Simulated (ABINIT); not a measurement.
# GaS (P6_3/mmc): a self-consistent loop beyond G0W0, cycle by cycle, part 2 of 2

Aim: iterate the self-energy on GaS (P6_3/mmc) and follow the gap from cycle to cycle.

ABINIT 10.8.3; PBE and many-body steps on it, plane waves. Known limits of the many-body steps: not at the basis limit; no spin-orbit coupling; coarse k mesh.

So far. Step 11 (QSGW, cycle 3): Against the cycle before, the gap moves by −0.016 eV.

## Step 14: QSGW, cycle 4

This step: QSGW on PBE, plane waves, norm-conserving pseudopotentials.

The input, run.abi:

```
acell 3*1.0 Angstrom
rprim 
  3.585000000019 -0.000000000004 0.000000000000
  -1.792500000006 3.104701072586 0.000000000000
  0.000000000000 0.000000000000 15.500000000000
ntypat 2
znucl 31 16
natom 8
typat 1 1 1 1 2 2 2 2
xred 
  0.333333333333 0.666666666667 0.170000000000
  0.666666666667 0.333333333333 0.670000000000
  0.333333333333 0.666666666667 0.330000000000
  0.666666666667 0.333333333333 0.830000000000
  0.333333333333 0.666666666667 0.600000000000
  0.666666666667 0.333333333333 0.100000000000
  0.333333333333 0.666666666667 0.900000000000
  0.666666666667 0.333333333333 0.400000000000
pp_dirpath "pseudos"
pseudos "Ga.upf, S.upf"
ecut 45
ngkpt 3 3 1
nshiftk 1
shiftk 0 0 0
kptopt 1
chksymbreak 0
istwfk *1
occopt 1
irdwfk 1
optdriver 4
nband 184
gwcalctyp 28
ecutsigx 45
symsigma 0
nkptgw 3
kptgw 
  0.0000000000 0.0000000000 0.0000000000
  0.3333333333 0.0000000000 0.0000000000
  0.3333333333 0.3333333333 0.0000000000
bdgw 
  41 60
  41 60
  41 60
ecuteps 4
irdscr 1
ppmodel 1
irdqps 1
rhoqpmix 0.3
indata_prefix "in"
outdata_prefix "out"
tmpdata_prefix "tmp"
```

Started as:

```
$ OMP_NUM_THREADS=1 mpirun -n 8 abinit run.abi > log
```

Elapsed: 48 s, on 8 MPI ranks of AMD EPYC 9R45, shared host; peak memory 5.1 GiB.

Numbers from this step:

| Item | Value |
| --- | --- |
| quasiparticle gap on the points computed | 2.645 eV |
| gap of the density functional on the mesh | 1.644 eV |
| k of the valence top | 0, 0, 0 |
| k of the conduction bottom | 0.3333, 0.3333, 0 |
| least direct quasiparticle gap on the computed points | 3.109 eV |

Against the cycle before, the gap moves by −0.018 eV.

## Step 15: Screening, 3×3×1 mesh, 184 bands, screening to 108.8 eV

This step: RPA screening on PBE, plane waves, norm-conserving pseudopotentials.

run.abi, as its differences from that of step 14:

```diff
@@ -29,21 +29,13 @@
 irdwfk 1
-optdriver 4
+optdriver 3
 nband 184
+ecuteps 4
+inclvkb 2
+awtr 1
+symchi 1
 gwcalctyp 28
-ecutsigx 45
-symsigma 0
-nkptgw 3
-kptgw 
-  0.0000000000 0.0000000000 0.0000000000
-  0.3333333333 0.0000000000 0.0000000000
-  0.3333333333 0.3333333333 0.0000000000
-bdgw 
-  41 60
-  41 60
-  41 60
-ecuteps 4
-irdscr 1
-ppmodel 1
-irdqps 1
-rhoqpmix 0.3
+mbpt_sciss 1.266 eV
+nqptdm 1
+qptdm 
+  0 0 0
 indata_prefix "in"
```

Wall time 42 s (8 MPI ranks); peak memory 4.2 GiB; 5.5 min of CPU time.

This step gave:

- ε∞ with local fields, on this mesh, along the program's q direction: 7.916
- the same without local fields: 8.907
- plasma frequency: 29.38 eV
- plane waves in the screening matrix: 393

This screening uses the functional's bands under a rigid shift, the mean opening of the cycle before.

## Step 16: Screening, 3×3×1 mesh, 184 bands, screening to 108.8 eV

This step: RPA screening on PBE from quasiparticle energies and orbitals, plane waves, norm-conserving pseudopotentials.

run.abi, as its differences from that of step 15:

```diff
@@ -35,7 +35,8 @@
 symchi 1
+irdqps 1
 gwcalctyp 28
-mbpt_sciss 1.266 eV
-nqptdm 1
+nqptdm 2
 qptdm 
-  0 0 0
+  0.3333333333 0.0000000000 0.0000000000
+  0.3333333333 0.3333333333 0.0000000000
 indata_prefix "in"
```

The input, mrgscr.stdin:

```
2
merged
q0_SCR
out_SCR
1
```

Started as:

```
$ OMP_NUM_THREADS=1 mpirun -n 8 abinit run.abi > log; mrgscr < mrgscr.stdin
```

Elapsed: 14 s, on 8 MPI ranks; peak memory 3.1 GiB; 1.8 min of CPU time.

This step gave:

- plasma frequency: 29.38 eV
- plane waves in the screening matrix: 393

This screening reads the quasiparticle levels of the cycle before.

## Step 17: QSGW, cycle 5

This step: QSGW on PBE, plane waves, norm-conserving pseudopotentials.

run.abi, as its differences from that of step 16:

```diff
@@ -29,14 +29,21 @@
 irdwfk 1
-optdriver 3
+optdriver 4
 nband 184
-ecuteps 4
-inclvkb 2
-awtr 1
-symchi 1
-irdqps 1
 gwcalctyp 28
-nqptdm 2
-qptdm 
+ecutsigx 45
+symsigma 0
+nkptgw 3
+kptgw 
+  0.0000000000 0.0000000000 0.0000000000
   0.3333333333 0.0000000000 0.0000000000
   0.3333333333 0.3333333333 0.0000000000
+bdgw 
+  41 60
+  41 60
+  41 60
+ecuteps 4
+irdscr 1
+ppmodel 1
+irdqps 1
+rhoqpmix 0.3
 indata_prefix "in"
```

Started as:

```
$ OMP_NUM_THREADS=1 mpirun -n 8 abinit run.abi > log
```

Run time: 47 s. Hardware: 8 MPI ranks; peak memory 5.1 GiB.

This step gave:

```yaml
quasiparticle_gap_on_the_points_computed: 2.637 eV
gap_of_the_density_functional_on_the_mesh: 1.644 eV
k_of_the_valence_top: 0, 0, 0
k_of_the_conduction_bottom: 0.3333, 0.3333, 0
least_direct_quasiparticle_gap_on_the_computed_points: 3.1 eV
```

Against the cycle before, the gap moves by −0.008 eV.

## Step 18: Side by side

Times are wall times on 8 MPI ranks of AMD EPYC 9R45, shared host, good to a factor of about two. A run's time includes the screening step that it read.

```csv
run,mesh,bands,screening cutoff (eV),DFT gap (eV),gap on the mesh (eV),direct (eV),ε∞ used,time
G0W0,3×3×1,184,108.8,1.644,2.755,2.755,9.64,58 s
"QSGW, cycle 1",3×3×1,184,108.8,1.644,2.580,3.056,9.64,95 s
"QSGW, cycle 2",3×3×1,184,108.8,1.644,2.679,3.130,8.00,1.7 min
"QSGW, cycle 3",3×3×1,184,108.8,1.644,2.663,3.125,7.91,92 s
"QSGW, cycle 4",3×3×1,184,108.8,1.644,2.645,3.109,7.90,1.8 min
"QSGW, cycle 5",3×3×1,184,108.8,1.644,2.637,3.100,7.92,1.7 min
```

## Step 19: Outcome

- G0W0: 2.755 eV
- QSGW, cycle 1: 2.580 eV
- QSGW, cycle 2: 2.679 eV
- QSGW, cycle 3: 2.663 eV
- QSGW, cycle 4: 2.645 eV
- QSGW, cycle 5: 2.637 eV
- known limits: not at the basis limit; no spin-orbit coupling; coarse k mesh

**Reading.** Only the bands that the input lists are updated; the others, empty or deep, keep the functional's energies or take a rigid shift. QSGW ends at 2.64 eV, −0.12 eV from G0W0, after 5 cycles that took 7.4 min beside the first screening; the last moved the gap by 0.008 eV. Against experiment, by QSGW, cycle 5: the direct gap of 3.10 eV lies +0.05 eV from the measured 3.05 eV (direct, 77 K, quoted 2022); the gap of 2.64 eV lies +0.06 eV from the measured 2.58 eV (indirect, 300 K, 2024); the gap of 2.64 eV lies +0.12 eV from the measured 2.52 eV (optical, 2022). An exciton line or allowed optical edge lies below the quasiparticle gap by the binding energy; a forbidden edge can push the onset above it. These are gaps on the mesh, at modest bands and cutoff. The calculation has static nuclei and no excitons; a measured gap holds zero-point and thermal motion, which mostly lowers it. Bands and cutoff are finite, so the gap is not at the basis limit. The miss can reach some tenths of an eV and take either sign; the mesh is an error of its own. In the G0W0 runs levels were corrected at 1 k point alone, so a gap called «on the mesh» is the least over those, and an edge elsewhere would be missed. A denser mesh or path gives a starting gap of 1.58 eV: the GW mesh misses a band edge, so its gaps are not the fundamental one. The 3×3×1 mesh is coarse for this cell, which bears on the long-range parts of exchange and screening. In the updated screening the q = 0 part is built from Kohn-Sham bands under a rigid shift, the other q from the quasiparticle levels. The many-body steps are scalar-relativistic: spin-orbit coupling is not in them.

[Paths, hosts, dates, memory and timing lines, banners, echoed tables and standing remarks are left out of the program output.]

[Logs are printed without paths, hosts, clocks, repeated set-up lines and the standing remarks that a program may print on its own settings, such as how far it seeks lower states.]

[Runs of the session that timed out or met a known fault of the program may be left out.]

[Hosts, paths, dates, database ids (printed as entryN), source tags and the programs' standing remarks are cut or masked in the printed files.]

[G0W0 gaps are taken among the corrected bands and points alone; a level outside them can change the order at an edge.]

[Where the unnamed code stands beside ABINIT at settings called matched, ABINIT's density can come from a denser mesh and the files from another edition; pairs whose starting gaps differed by over 0.03 eV were left out, so agreement reads better than it is.]
